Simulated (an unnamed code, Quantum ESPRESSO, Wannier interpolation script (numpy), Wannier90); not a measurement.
# Do two codes agree on the Hall response of Sb?, part 2 of 2

Aim: run one cell of Sb through two programs and see how far the Hall conductivities agree.

unnamed code, and Quantum ESPRESSO with Wannier90; PBE, plane waves, spinors with spin–orbit coupling; Wannier interpolation.

So far. Step 4 (Sums over the zone): On the meshes from coarse to fine the spin Hall component z:xy at 300 K reads 886, 906 and 907 (hbar/e) S/cm. The last step changes it by under 1 %, so at the Fermi energy the sum has settled for this model. Step 5 (The state with spin–orbit coupling, Quantum ESPRESSO): The run, held to time reversal, converged; its Fermi energy lies at 10.56 eV on this program's zero.

## 9. Sums over the zone

Level of this step: Wannier interpolation of PBE plane-wave DFT on spinors with spin-orbit coupling, PseudoDojo norm-conserving fully relativistic potentials; rigid bands, intrinsic parts (Wannier interpolation script (numpy)).

The same sums are made on Wannier90's model.

A script takes Wannier90's subspace and gauge as they are, with no iterations of its own, and reads the exact spin matrices. Pairs of states closer than 0.02 eV are damped in the spin and orbital sums (the key broadening serves the optics alone). Meshes are rounded to multiples of the Wannier mesh, and the results are averaged over the point group, which imposes its zeros and equalities. 

File berry.in:

```
seed = w
model = wannier90
reduce_mesh = true
fermi_energy = 10.56483
temperature = 300
threads = 2
electrons = 10
meshes = 28 28 28  60 60 60  88 88 88
outer_window = -2.38 17.54
frozen_window = -2.38 10.96
broadening = 0.05
```

Launch:

```
python berry.py berry.in
```

The program printed:

```text
Wannier interpolation of Berry-phase quantities

 bands 26, functions 16, k-points 64 (4 4 4), neighbours 8
 states in the outer window: 16 to 24; frozen: 10 to 14
 subspace: Omega_I = 25.6929 A^2 [...]; least singular value of the projections 5.87e-01; [...]; share on the trial orbitals 0.9915
 total spread 37.5162 A^2
   n      centre (A)                     spread (A^2)
   1    0.0000    0.0000    2.6253     1.5477
   2    0.0000    0.0000    2.6253     1.5477
   3    0.0000    0.0000    2.6012     2.6017
   4    0.0000    0.0000    2.6012     2.6017
   5    0.0000   -0.0669    2.6715     2.6148
   6    0.0000   -0.0669    2.6715     2.6148
[...]
sums are averaged over 24 operations of the point group (12 with time reversal)
 Fermi level of the model for 10 electrons at 300 K: 10.5255 eV (-39 meV from the typed one)
 model ready after 4 s

 anomalous Hall conductivity at the Fermi level (S/cm)
   mesh            T = 0: yz          zx          xy    |  T: yz          zx          xy       seconds   points summed
   28   28   28          0.0         0.0         0.0  |         0.0         0.0         0.0       6.4     21952
   60   60   60          0.0         0.0         0.0  |         0.0         0.0         0.0       6.4     22016
   88   88   88          0.0         0.0         0.0  |         0.0         0.0         0.0      18.9     65536
 mesh 28 28 28: spin Hall z:xy x:yz y:zx     887.9     546.2     555.1; orbital    -614.5    -817.0      22.6; Nernst   0.000   0.000   0.000
 mesh 60 60 60: spin Hall z:xy x:yz y:zx     907.7     556.8     565.8; orbital    -616.3    -783.2      21.4; Nernst   0.000   0.000   0.000
 mesh 88 88 88: spin Hall z:xy x:yz y:zx     907.8     562.6     571.8; orbital    -618.2    -779.6      20.0; Nernst   0.000   0.000   0.000
 largest part removed by the averaging on the shifted mesh 28 28 28 (noise of model and mesh): ahc 0, shc 13, ohc 11

 at the Fermi level, T = 300 K: states below 10.000, density of states 0.137 /eV a cell
[...]
plasma energies xx yy zz (eV):    1.439    1.439    1.739
[...]
spin Hall conductivity ((hbar/e) S/cm); rows current, columns field
   x       -19.1        0.0        0.0
             0.0       19.1      562.6
             0.0     -571.8        0.0
   y         0.0       19.1     -562.6
            19.1        0.0        0.0
           571.8        0.0        0.0
   z         0.0      907.8        0.0
          -907.8        0.0        0.0
             0.0        0.0        0.0
 orbital (atom-centred) Hall conductivity ((hbar/e) S/cm); rows current, columns field
   x       307.8        0.0        0.0
             0.0     -307.8     -779.6
             0.0      -20.0        0.0
   y         0.0     -307.8      779.6
          -307.8        0.0        0.0
            20.0        0.0        0.0
   z         0.0     -618.2        0.0
           618.2        0.0        0.0
             0.0        0.0        0.0
[...]
done after 36 s
```

The job ended after 36 s (2 threads of Arm Neoverse V2, shared host; peak memory 0.12 GiB; 71 s of CPU time).

Counting electrons on the dense mesh moves the Fermi energy by -39 meV from the typed one; the mesh and smearing of the self-consistent run and the miss of the model all enter. All sums of the script use the moved value.

The model follows the run's bands within 0.4 eV of the Fermi energy to 20 meV r.m.s. and 39 meV at worst, inside the 50 and 400 meV that were set as limits.

On the meshes from coarse to fine the spin Hall component z:xy at 300 K reads 888, 908 and 908 (hbar/e) S/cm. The last step changes it by under 1 %, so at the Fermi energy the sum has settled for this model.

## 10. Side by side

Potentials: PAW in the unnamed code, norm-conserving in Quantum ESPRESSO. Cutoffs 420 and 925.2 eV, self-consistent meshes 6×6×6 and 6×6×6, smearing 0.05 and 0.05 eV.

```csv
quantity,unnamed code,Quantum ESPRESSO
spin Hall conductivity ((hbar/e) S/cm),907,908
"miss along the path near the Fermi energy, r.m.s. (eV)",0.02183,0.0197
```

The runs together, line z:xy. Table of spin Hall conductivity, z:xy by shift of the Fermi energy, zero at the neutral filling; values in (hbar/e) S/cm:

```csv
shift of the Fermi energy (eV),unnamed code,Quantum ESPRESSO
-1.50,354,362
-1.35,236,246
-1.20,153,166
-1.05,154,152
-0.95,154,152
-0.80,158,158
-0.65,175,177
-0.50,221,233
-0.35,342,392
-0.20,626,658
-0.05,847,859
0.00,907,908
0.05,948,935
0.20,720,705
0.35,307,342
0.50,119,177
0.65,189,244
0.80,154,173
0.95,103,109
1.05,74.1,75.5
1.20,38.1,36.4
1.35,8.2,10.3
1.50,-17.6,-8.9
```

## 11. Size in conductance quanta

The volume an atom is 30.21 Å³, and its cube root, d = 3.11 Å, serves as a length scale. One conductance quantum over that length gives (e²/h)/d = 3.874×10⁻⁵ S / 3.11×10⁻⁸ cm = 1246 S/cm. The computed 908 (ħ/e) × S/cm is 0.73 of that. For a sample with a resistivity of 50 μΩ cm (σ = 2×10⁴ S/cm, a value assumed for the example) the spin Hall angle, θ = (2e/ħ) σ_s/σ, would be 2 × 908/20000 = 9.1 %; authors who leave out the factor 2 quote half of that.

## 12. Results

```json
{"spin Hall conductivity, the unnamed code": "907 (hbar/e) S/cm", "spin Hall conductivity, Quantum ESPRESSO": "908 (hbar/e) S/cm"}
```

What this shows: The spin Hall conductivities, 907 and 908, differ by 0.11 % of the larger. Over the scan the two curves (z:xy) lie furthest apart at a shift of 0.60 eV (174 against 246), which is 7.6 % of the larger curve's peak. Both models are summed by one script on like meshes, so this tests the states and the Wannier functions, not the sum. The spin operators differ too: projected for the unnamed code, exact for Quantum ESPRESSO. The orbital Hall values in the logs, -578 and -618, use the same shells but different trial orbitals. Only the intrinsic part is computed; wherever there are carriers, scattering adds side-jump and skew parts of either sign.

[Logs and program files are shortened in this print: banners, set-up blocks, solver, clock and traceback lines can be left out without a mark of their own.]

[Logs are printed without paths, hosts, clocks, repeated set-up lines and the standing remarks that a program may print on its own settings, such as how far it seeks lower states.]

[Hosts, paths, dates, database ids (printed as entryN), source tags and the programs' standing remarks are cut or masked in the printed files.]

[Where a cell is said to come from a database of computed structures, the database is the Materials Project.]

[Lattice constants of own cells that a recipe calls measured were typed without a cited source.]

[This study's Quantum ESPRESSO runs used version 7.5.]
